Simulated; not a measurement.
# Ga2O3 (R-3c): Ga_i (4-fold void), q = 0

Wanted: the geometry of Ga_i (4-fold void) at charge 0 in Ga2O3 (R-3c), and the states that it brings. We take a cell of 80 host atoms with 1 Ga put in.

Main program and level: unnamed code; plane-wave PAW DFT, PBEsol; relaxation and single points of a defect supercell.

### 1. Starting point

The cell holds 81 atoms: 33 Ga and 48 O. Its edges and angles: a = 10.665 Å, b = 10.665 Å, c = 10.665 Å, α = 55.9°, β = 55.9°, γ = 55.9°. It derives from Ga2O3 (space group R-3c). Nearest the centre at fractional (0.043, 0.489, 0.447): Ga81 at 0.00 Å, Ga41 at 1.82 Å, O26 at 1.82 Å, O69 at 1.82 Å, O8 at 1.82 Å, Ga33 at 2.18 Å, O75 at 2.42 Å, O17 at 2.42 Å.

As a file:

```xyz
81
Lattice="5.0010 2.8873 8.9658 -5.0010 2.8873 8.9658 0.0000 -5.7747 8.9658" Properties=species:S:1:pos:R:3 pbc="T T T"
Ga    0.0000    0.0000   11.5084
Ga    0.0000    0.0000    8.6647
Ga    0.0000    0.0000    1.9403
Ga    0.0000    0.0000    4.7840
O     0.7571    1.5760    5.6036
O     0.9863   -1.4437    5.6036
O    -1.7434   -0.1323    5.6036
O    -0.7571   -1.5760    7.8451
O     1.7434    0.1323    7.8451
O    -0.9863    1.4437    7.8451
Ga    0.0000   -2.8873   15.9913
Ga    0.0000   -2.8873   13.1476
Ga    0.0000   -2.8873    6.4232
Ga    0.0000   -2.8873    9.2670
O     0.7571   -1.3114   10.0866
O     0.9863   -4.3310   10.0866
O    -1.7434   -3.0197   10.0866
O    -0.7571   -4.4633   12.3280
O     1.7434   -2.7550   12.3280
O    -0.9863   -1.4437   12.3280
Ga   -2.5005    1.4437   15.9913
Ga   -2.5005    1.4437   13.1476
Ga   -2.5005    1.4437    6.4232
Ga   -2.5005    1.4437    9.2670
O    -1.7434    3.0197   10.0866
O    -1.5142    0.0000   10.0866
O    -4.2439    1.3114   10.0866
O    -3.2576   -0.1323   12.3280
O    -0.7571    1.5760   12.3280
O    -3.4868    2.8873   12.3280
Ga   -2.5005   -1.4437   20.4742
Ga   -2.5005   -1.4437   17.6305
Ga   -2.5005   -1.4437   10.9061
Ga   -2.5005   -1.4437   13.7499
O    -1.7434    0.1323   14.5695
O    -1.5142   -2.8873   14.5695
O    -4.2439   -1.5760   14.5695
O    -3.2576   -3.0197   16.8109
O    -0.7571   -1.3114   16.8109
O    -3.4868    0.0000   16.8109
Ga    2.5005    1.4437   15.9913
Ga    2.5005    1.4437   13.1476
Ga    2.5005    1.4437    6.4232
Ga    2.5005    1.4437    9.2670
O     3.2576    3.0197   10.0866
O     3.4868    0.0000   10.0866
O     0.7571    1.3114   10.0866
O     1.7434   -0.1323   12.3280
O     4.2439    1.5760   12.3280
O     1.5142    2.8873   12.3280
Ga    2.5005   -1.4437   20.4742
Ga    2.5005   -1.4437   17.6305
Ga    2.5005   -1.4437   10.9061
Ga    2.5005   -1.4437   13.7499
O     3.2576    0.1323   14.5695
O     3.4868   -2.8873   14.5695
O     0.7571   -1.5760   14.5695
O     1.7434   -3.0197   16.8109
O     4.2439   -1.3114   16.8109
O     1.5142    0.0000   16.8109
Ga    0.0000    2.8873   20.4742
Ga    0.0000    2.8873   17.6305
Ga    0.0000    2.8873   10.9061
Ga    0.0000    2.8873   13.7499
O     0.7571    4.4633   14.5695
O     0.9863    1.4437   14.5695
O    -1.7434    2.7550   14.5695
O    -0.7571    1.3114   16.8109
O     1.7434    3.0197   16.8109
O    -0.9863    4.3310   16.8109
Ga    0.0000    0.0000   24.9572
Ga    0.0000    0.0000   22.1134
Ga    0.0000    0.0000   15.3891
Ga    0.0000    0.0000   18.2328
O     0.7571    1.5760   19.0524
O     0.9863   -1.4437   19.0524
O    -1.7434   -0.1323   19.0524
O    -0.7571   -1.5760   21.2938
O     1.7434    0.1323   21.2938
O    -0.9863    1.4437   21.2938
Ga   -2.2294   -1.0461    8.7786
```

Screening for the image-charge correction: ε∞ = (4.48, 4.48, 4.34), ε0 = (13.08, 13.08, 18.82), computed on the host (DFPT, PBEsol).

The cell's shortest repeat is 10.0 Å.

The total moment is held at 1 μB.

### 2. Relaxation, PBEsol

Each atom starts 0.05 Å or so off its site in a random direction. Forces are taken at one point at (¼, ¼, ¼). The electron count is odd, so at least one spin is unpaired; this run locks the moment at 1 μB.

Input file q0_M1.relax/input.yaml:

```yaml
crystal:
  lattice:
    - [2.50051634, 1.4436738, 4.48291352]
    - [-2.50051634, 1.4436738, 4.48291352]
    - [0.0, -2.88734754, 4.48291354]
  atoms:
    - { symbol: Ga, position: [0.85572467, 0.85572467, 0.85572467] }
    - { symbol: Ga, position: [0.64427533, 0.64427533, 0.64427533] }
    - { symbol: Ga, position: [0.14427533, 0.14427533, 0.14427533] }
    - { symbol: Ga, position: [0.35572467, 0.35572467, 0.35572467] }
    - { symbol: O, position: [0.75, 0.4472156, 0.0527844] }
    - { symbol: O, position: [0.4472156, 0.0527844, 0.75] }
    - { symbol: O, position: [0.0527844, 0.75, 0.4472156] }
    - { symbol: O, position: [0.25, 0.5527844, 0.9472156] }
    - { symbol: O, position: [0.9472156, 0.25, 0.5527844] }
    - { symbol: O, position: [0.5527844, 0.9472156, 0.25] }
  supercell: [2, 2, 2]
  defects:
    - { interstitial: { symbol: Ga, position: [0.043095, 0.488884, 0.447135] } }
basis:
  ecutwfc: 420
  xc_grid: 2
hamiltonian:
  xc: pbesol
  pseudopotentials: { kind: paw, paw: { folder: soft_1 }, xc_functional: pbe }
kpoints:
  mp_grid: { grid: [1, 1, 1], shift: [0.25, 0.25, 0.25] }
magnetization:
  spin_polarized: true
  initial_magnetization: 1
  spin_locking: { lock_magnetization: hard }
scf:
  occupations: { method: fixed }
  max_iter: 60
output:
  forces: true
  charged_corrections:
    epsilon: [4.48, 4.48, 4.34]
    static_epsilon: [13.08, 13.08, 18.82]
relax:
  f_tol: 0.02
  max_steps: 80
  random_displacement: { amplitude: 0.05, seed: 8173 }
checkpoint:
  write: "../q0_M1.relax.run"
  compress: false
  write_wavefunctions: true
  write_every: 100000
```

Launch:

```
> dft run input.yaml --threads 4 --pin off --max-ram 15073MiB --backend cpu --events-out ev --progress --plain --runs-dir out
```

Numbers of over 12 decimals in the logs are rounded to 6 here.

Output:

```text
[... repeated set-up lines and file paths are left out, and long positions are rounded to six places ...]
Engine: dft, aarch64-unknown-linux-gnu
Pseudopotentials: kind: paw
Pseudopotential: Ga, paw, valence charge 13, recommended cutoff 420 eV (normal), soft_1/Ga.paw
Pseudopotential: O, paw, valence charge 6, recommended cutoff 420 eV (normal), soft_1/O.paw
Functional definition: PBEsol
  exchange = pbesol_x
  correlation = pbesol_c
Crystal: 81 atoms, lattice volume = 776.784 Å³
Basis set: ecut = 420 eV, 15215 PW (Γ), exchange–correlation on 144×144×144 points (8 copies of the dense FFT grid, shifted against one another)
Bands: 440, of which v1, the nominal top of the filled ones, is band 359 counted from 1 (358 counted from 0)
Symmetry: 1 space group operations
k-points: 1
Non-local potential: Ga, projectors of the file, l = 0: 2, l = 1: 2, l = 2: 3, l = 3: 1
Non-local potential: O, projectors of the file, l = 0: 2, l = 1: 2, l = 2: 1
PAW form: soft (Blöchl's): semilocal exchange-correlation on the pseudo side does not see the compensation charge
PAW frozen core: Ga, regenerated for the run's functional, and the local potential with it (the file was generated under x = pbe(κ = 0.804, μ = 0.219515), c = pbe(β = 0.066725))
PAW frozen core: O, regenerated for the run's functional, and the local potential with it (the file was generated under x = pbe(κ = 0.804, μ = 0.219515), c = pbe(β = 0.066725))
PAW one-centre angular grid: Ga, 590 points (default); XC on 64 Gauss nodes
PAW one-centre angular grid: O, 110 points (default); XC on 64 Gauss nodes
Initial density: superposition of atomic densities (chi_scale 0.1, normalization cell, long waves kept (reshape's long-wave potential 0.40 eV rms))
Starting moments: Σ|m| = 1 μB on 81 of 81 sites
Initial wavefunctions: pseudopotential atomic-orbital guess
Functional: x = pbesol(κ = 0.804, μ = 0.123457), c = pbesol(β = 0.046)
SCF iter   1: F=—  HF=-150481.781250 eV  |F-HF|=—  |Δ(HF+E_count)|=         —  Δρ=6.06e-2 (↑5.89e-2 ↓6.06e-2)  dr2=5.58e1  dr2_m=8.67e-2  M=1.000 μB ∫|m|=1.041 μB  β_m=0.30  ethr=3.10e-3  ⟨swp⟩=5.0  Hψ=2516  notcnv=0  defer=156
preconditioner: auto → Resta (q_TF=auto, 2.692 Å⁻¹)  ε∞=4.5  [insulator: Δε(μ)=0.423 eV  Ē_g=19.068 eV  n_scr=276 (ndim 8)  ℏωp=35.7 eV  f_vac=0.000  ε∞_Penn≈4.5]
spin=Collinear: Resta preconditioning applied to the charge; magnetization (m = ρ↑ − ρ↓) channel mixes plain (no charge-response kernel on spin).
SCF iter   2: F=—  HF=-150472.259897 eV  |F-HF|=—  |Δ(HF+E_count)|=    9.52e0  Δρ=4.06e-2 (↑3.87e-2 ↓4.06e-2)  dr2=2.32e1  dr2_m=1.75e-2  M=1.000 μB ∫|m|=1.070 μB  β_m=0.57  ethr=3.10e-3  ⟨swp⟩=2.0  Hψ=1593  notcnv=0  defer=157
SCF iter   3: F=—  HF=-150464.435222 eV  |F-HF|=—  |Δ(HF+E_count)|=    7.82e0  Δρ=9.57e-3 (↑9.57e-3 ↓9.13e-3)  dr2=1.96e0  dr2_m=8.27e-3  M=1.000 μB ∫|m|=1.107 μB  β_m=0.56  ethr=3.10e-3  ⟨swp⟩=3.0  Hψ=1571  notcnv=0  defer=154
SCF iter   4: F=—  HF=-150463.871280 eV  |F-HF|=—  |Δ(HF+E_count)|=   5.64e-1  Δρ=2.67e-3 (↑2.50e-3 ↓2.67e-3)  dr2=1.77e-1  dr2_m=7.74e-3  M=1.000 μB ∫|m|=1.117 μB  β_m=0.66  ethr=2.73e-4  ⟨swp⟩=3.0  Hψ=1452  notcnv=0  defer=159
SCF iter   5: F=—  HF=-150463.953046 eV  |F-HF|=—  |Δ(HF+E_count)|=   8.18e-2  Δρ=1.61e-3 (↑1.61e-3 ↓1.49e-3)  dr2=5.45e-2  dr2_m=1.06e-3  M=1.000 μB ∫|m|=1.121 μB  β_m=0.83  ethr=2.47e-5  ⟨swp⟩=2.0  Hψ=1678  notcnv=0  defer=159
SCF iter   6: F=—  HF=-150463.986880 eV  |F-HF|=—  |Δ(HF+E_count)|=   3.38e-2  Δρ=1.27e-3 (↑1.27e-3 ↓1.04e-3)  dr2=3.80e-2  dr2_m=2.75e-4  M=1.000 μB ∫|m|=1.124 μB  β_m=0.67  ethr=7.60e-6  ⟨swp⟩=3.0  Hψ=1451  notcnv=0  defer=159
SCF iter   7: F=—  HF=-150463.979955 eV  |F-HF|=—  |Δ(HF+E_count)|=   6.92e-3  Δρ=2.31e-4 (↑2.31e-4 ↓1.83e-4)  dr2=1.16e-3  dr2_m=4.90e-5  M=1.000 μB ∫|m|=1.125 μB  β_m=0.82  ethr=5.31e-6  ⟨swp⟩=3.0  Hψ=1451  notcnv=0  defer=159
SCF iter   8: F=—  HF=-150463.980082 eV  |F-HF|=—  |Δ(HF+E_count)|=   1.27e-4  Δρ=1.04e-4 (↑1.03e-4 ↓1.04e-4)  dr2=3.02e-4  dr2_m=2.91e-6  M=1.000 μB ∫|m|=1.126 μB  β_m=0.72  ethr=1.62e-7  ⟨swp⟩=2.0  Hψ=1598  notcnv=0  defer=159
SCF iter   9: F=—  HF=-150463.980042 eV  |F-HF|=—  |Δ(HF+E_count)|=   3.97e-5  Δρ=3.21e-5 (↑3.21e-5 ↓3.00e-5)  dr2=2.81e-5  dr2_m=3.05e-7  M=1.000 μB ∫|m|=1.126 μB  β_m=0.76  ethr=4.21e-8  ⟨swp⟩=2.0  Hψ=1436  notcnv=0  defer=159
SCF iter  10: F=-150463.980051 eV  HF=-150463.980052 eV  |F-HF|=5.20e-7  |Δ(HF+E_count)|=   9.60e-6  Δρ=1.49e-5 (↑1.49e-5 ↓1.47e-5)  dr2=5.08e-6  dr2_m=5.16e-8  M=1.000 μB ∫|m|=1.126 μB  ethr=1.39e-9  ⟨swp⟩=4.0  Hψ=2942  notcnv=0
SCF 1 converged in 10 iterations: F = -150463.980051 eV  dr2 = 5.08e-6
  greatest PAW one-centre occupation: 0.998 electrons in one spin orbital (limit 2), on the Ga atom at site 40 (counted from 0), in its partial waves of l = 2
relax step   1: F+E_penalty+E_count = -150463.98005125 eV  Δ(F+E_penalty+E_count) = +0.000e0 eV  max|allowed force component| = 1.684e1 eV/Å  Δτ_max = 0.0000 Å  (10 SCF iters, dr2 threshold 1.00e-5 eV, accepted)
[... the SCF cycles and remarks between the steps are left out from here to the last step ...]
relax step   2: F+E_penalty+E_count = -150468.91338188 eV  Δ(F+E_penalty+E_count) = -4.933e0 eV  max|allowed force component| = 5.802e0 eV/Å  Δτ_max = 0.1967 Å  (7 SCF iters, dr2 threshold 1.00e-4 eV, accepted)
relax step   3: F+E_penalty+E_count = -150470.66613917 eV  Δ(F+E_penalty+E_count) = -1.753e0 eV  max|allowed force component| = 1.761e0 eV/Å  Δτ_max = 0.2000 Å  (8 SCF iters, dr2 threshold 1.00e-4 eV, accepted)
relax step   4: F+E_penalty+E_count = -150471.07720770 eV  Δ(F+E_penalty+E_count) = -4.111e-1 eV  max|allowed force component| = 5.176e-1 eV/Å  Δτ_max = 0.2000 Å  (7 SCF iters, dr2 threshold 1.00e-4 eV, accepted)
relax step   5: F+E_penalty+E_count = -150471.11054248 eV  Δ(F+E_penalty+E_count) = -3.333e-2 eV  max|allowed force component| = 6.934e-1 eV/Å  Δτ_max = 0.1376 Å  (6 SCF iters, dr2 threshold 2.31e-5 eV, accepted)
relax step   6: F+E_penalty+E_count = -150471.17416652 eV  Δ(F+E_penalty+E_count) = -6.362e-2 eV  max|allowed force component| = 2.403e-1 eV/Å  Δτ_max = 0.0770 Å  (6 SCF iters, dr2 threshold 4.15e-5 eV, accepted)
relax step   7: F+E_penalty+E_count = -150471.19557524 eV  Δ(F+E_penalty+E_count) = -2.141e-2 eV  max|allowed force component| = 3.286e-2 eV/Å  Δτ_max = 0.0442 Å  (6 SCF iters, dr2 threshold 6.93e-6 eV, accepted)
SCF iter   1: F=—  HF=-150471.196969 eV  |F-HF|=—  |Δ(HF+E_count)|=         —  Δρ=1.97e-4 (↑1.89e-4 ↓1.97e-4)  dr2=3.98e-4  dr2_m=1.63e-6  M=1.000 μB ∫|m|=1.110 μB  β_m=0.30  ethr=5.89e-7  ⟨swp⟩=4.0  Hψ=1979  notcnv=0  defer=159
SCF iter   2: F=—  HF=-150471.196901 eV  |F-HF|=—  |Δ(HF+E_count)|=   6.79e-5  Δρ=1.36e-4 (↑1.31e-4 ↓1.36e-4)  dr2=1.88e-4  dr2_m=8.89e-7  M=1.000 μB ∫|m|=1.110 μB  β_m=0.61  ethr=5.55e-8  ⟨swp⟩=1.0  Hψ=958  notcnv=0  defer=152
SCF iter   3: F=—  HF=-150471.196872 eV  |F-HF|=—  |Δ(HF+E_count)|=   2.84e-5  Δρ=1.76e-5 (↑1.70e-5 ↓1.76e-5)  dr2=7.08e-6  dr2_m=1.62e-8  M=1.000 μB ∫|m|=1.110 μB  β_m=0.60  ethr=2.62e-8  ⟨swp⟩=2.0  Hψ=1349  notcnv=0  defer=152
SCF iter   4: F=—  HF=-150471.196014 eV  |F-HF|=—  |Δ(HF+E_count)|=   8.58e-4  Δρ=6.92e-6 (↑6.92e-6 ↓6.67e-6)  dr2=1.16e-6  dr2_m=3.78e-9  M=1.000 μB ∫|m|=1.110 μB  β_m=0.80  ethr=9.87e-10  ⟨swp⟩=2.0  Hψ=1435  notcnv=0  defer=152
SCF iter   5: F=—  HF=-150471.196014 eV  |F-HF|=—  |Δ(HF+E_count)|=   3.75e-7  Δρ=3.15e-6 (↑3.15e-6 ↓3.11e-6)  dr2=2.38e-7  dr2_m=2.54e-10  M=1.000 μB ∫|m|=1.110 μB  β_m=0.69  ethr=1.62e-10  ⟨swp⟩=2.0  Hψ=1373  notcnv=0  defer=152
SCF iter   6: F=-150471.196014 eV  HF=-150471.196014 eV  |F-HF|=2.91e-11  |Δ(HF+E_count)|=   5.50e-8  Δρ=6.48e-7 (↑6.33e-7 ↓6.48e-7)  dr2=1.25e-8  dr2_m=2.09e-11  M=1.000 μB ∫|m|=1.110 μB  ethr=1.39e-11  ⟨swp⟩=4.0  Hψ=2346  notcnv=0
SCF 8 converged in 6 iterations: F = -150471.196014 eV  dr2 = 1.25e-8
relax step   8: F+E_penalty+E_count = -150471.19601435 eV  Δ(F+E_penalty+E_count) = -4.391e-4 eV  max|allowed force component| = 3.108e-3 eV/Å  Δτ_max = 0.0041 Å  (6 SCF iters, accepted)
NSCF: frozen V_eff on 1 k-points
the band table was solved once a step of the walk had ended and its energy, with any forces and stress, was formed, with the checks that follow a solve (3329 applications of the Hamiltonian). They found nothing against the state; [...]
SCF converged after 6 iterations
Stability checked in part: among states of this total moment the steps that led to this state did not find it unstable. No probe was made; neither looks for a lower state of another moment (fixed_total_moment; see scf.lower_state_search)
Magnetization: 1.0000 μB (359.0000 up, 358.0000 down)
Absolute magnetization: 1.0260 μB (∫|ρ↑−ρ↓|, with the PAW one-centre terms)
Spin contamination: 0.0001 ħ² per cell (⟨S²⟩ above its minimum at these occupations)
Per-site moments (μB) at R_I (Å): [(0.00510996, 0.788988), (0.00424962, 0.777687), (0.00322991, 0.787650), [... 78 left out ...]
Free energy (F): -150471.196014 eV
Harris-Foulkes:  -150471.196014 eV  (|F-HF|=2.91e-11)
Internal energy: -150471.196014 eV  (E = F + TS)
E sigma→0 (E₀):  -150471.196014 eV
Fermi energy:    14.065626 (↑ 14.065626, ↓ 12.275547) eV
--- Per-component energies (eV) ---
  E_band       = 141.310155
  E_kinetic    = 11860.431112
  E_local      = -51899.960786  (includes V_loc(G=0)·N_el)
  E_nonlocal   = -323.067616
  E_hartree    = 31366.438455
  E_xc         = -5455.175261
  E_vxc        = -6201.840722  (∫ρ·V_xc dr)
  E_paw        = -72252.376469  (= ΣΔE_a)
  E_vpaw       = -16027.158565  (= ΣTr[D̂ρ^β])
  E_aug_tail   = 0.030800  (compensation charges beyond the density's cutoff)
  E_ewald      = -63797.688381
  E_core_change = 30.172131  (= ΣΔE_core)
  E_smearing   = -0.000000  (= −TS)
  E_closure    = -0.000000  (closes the sum)
  Σ components = -150471.196014   (vs F -150471.196014, Δ=0.00e0)
--- Forces (eV/Å), atoms counted from 1 ---
  atom   1  Ga    -0.00007964    -0.00094361     0.00120873
  atom   2  Ga     0.00005743     0.00179056     0.00136865
  [... 5 atoms left out ...]
  atom   8  O     -0.00037859    -0.00136345    -0.00099728
  [... 8 atoms left out ...]
  atom  17  O      0.00100011     0.00118837    -0.00293037
  [... 8 atoms left out ...]
  atom  26  O     -0.00075796    -0.00009405    -0.00283346
  [... 6 atoms left out ...]
  atom  33  Ga    -0.00046377     0.00012848     0.00308666
  [... 7 atoms left out ...]
  atom  41  Ga    -0.00041157     0.00004424    -0.00108165
  [... 18 atoms left out ...]
  atom  60  O     -0.00108076     0.00087325    -0.00128312
  [... 8 atoms left out ...]
  atom  69  O      0.00229258     0.00019876    -0.00122722
  [... 5 atoms left out ...]
  atom  75  O      0.00046417    -0.00105867    -0.00278308
  [... 5 atoms left out ...]
  atom  81  Ga    -0.00039592    -0.00047851     0.00173337
  max |Σ_I F_I| component: 5.54e-5 eV/Å
--- Band table (eV) ---
  k-point 0 ↑: bands = ["-9.7498", "-9.2752", "-9.0419", "-8.8661", [... 432 left out ...] "20.9865", "20.9868", "21.1321", "21.1349"]
  k-point 0 ↓: bands = ["-9.7315", "-9.2566", "-9.0243", "-8.8512", [... 432 left out ...] "21.0141", "21.0143", "21.1585", "21.1606"]
--- Relaxed structure (8 steps of the walk, 8 accepted, 0 SCFs on fresh bases) ---
  F+E_penalty+E_count = -150471.19601435 eV   max|allowed force component| = 3.108e-3 eV/Å
  atoms:
    - { symbol: Ga, position: [0.429425, 0.426582, 0.427570] }
    - { symbol: Ga, position: [0.330260, 0.315760, 0.316723] }
    [... 5 atoms left out ...]
    - { symbol: O, position: [0.117994, 0.293159, 0.462896] }
    [... 8 atoms left out ...]
    - { symbol: O, position: [0.037737, 0.382288, 0.706774] }
    [... 8 atoms left out ...]
    - { symbol: O, position: [0.207127, 0.537017, 0.382659] }
    [... 6 atoms left out ...]
    - { symbol: Ga, position: [0.090900, 0.590163, 0.590544] }
    [... 7 atoms left out ...]
    - { symbol: Ga, position: [0.910112, 0.409355, 0.409747] }
    [... 18 atoms left out ...]
    - { symbol: O, position: [0.793896, 0.462520, 0.617635] }
    [... 8 atoms left out ...]
    - { symbol: O, position: [0.963249, 0.617273, 0.293531] }
    [... 5 atoms left out ...]
    - { symbol: O, position: [0.883019, 0.706395, 0.537389] }
    [... 5 atoms left out ...]
    - { symbol: Ga, position: [0.000512, 0.499772, 0.500135] }
```

The job ended after 5.8 min (4 threads of Arm Neoverse V1, shared host; peak memory 4 GiB; 23 min of CPU time).

Relaxation path:

| step | energy less that of the first step (eV) | largest force component (eV/Å) |
| --- | --- | --- |
| 1 | 0.0000 | 16.8374 |
| 2 | -4.9333 | 5.8025 |
| 3 | -6.6861 | 1.7614 |
| 4 | -7.0972 | 0.5176 |
| 5 | -7.1305 | 0.6934 |
| 6 | -7.1941 | 0.2403 |
| 7 | -7.2155 | 0.0329 |
| 8 | -7.2160 | 0.0031 |

The atoms that moved most (Å, from the sites as typed, ahead of the random displacement, the mean shift of all atoms taken out):

| atom | dx | dy | dz | length |
| --- | --- | --- | --- | --- |
| Ga81 | -0.268 | -0.393 | 0.185 | 0.510 |
| Ga41 | 0.003 | 0.005 | -0.493 | 0.493 |
| Ga33 | 0.003 | 0.005 | 0.489 | 0.489 |
| Ga42 | 0.003 | 0.005 | -0.273 | 0.274 |
| Ga34 | 0.003 | 0.005 | 0.269 | 0.269 |
| O7 | -0.021 | 0.084 | -0.136 | 0.161 |
| O55 | 0.084 | -0.013 | -0.136 | 0.161 |
| O20 | 0.059 | 0.065 | 0.132 | 0.159 |

The largest force component ends at 0.0031 eV/Å, within the tolerance of 0.02 eV/Å. The energy fell by 7.22 eV, counted from the randomly displaced start.

Neighbours of Ga81 at the end:

| atom | distance (Å) |
| --- | --- |
| O8 | 1.978 |
| O69 | 1.978 |
| O26 | 1.978 |
| O60 | 1.978 |
| O75 | 1.978 |
| O17 | 1.978 |
| Ga33 | 2.431 |
| Ga41 | 2.432 |

(Part 1 of 2 ends here.)

[Logs are printed without paths, hosts, clocks, repeated set-up lines and the standing remarks that a program may print on its own settings, such as how far it seeks lower states.]

[Hosts, paths, dates, database ids (printed as entryN), source tags and the programs' standing remarks are cut or masked in the printed files.]

[A defect's name tells the site on which it was built; relaxed atoms can leave that site.]

[For some hosts the program warned that the k-mesh of the response run may be too coarse for force constants and the static dielectric constant; such warnings are not shown here.]
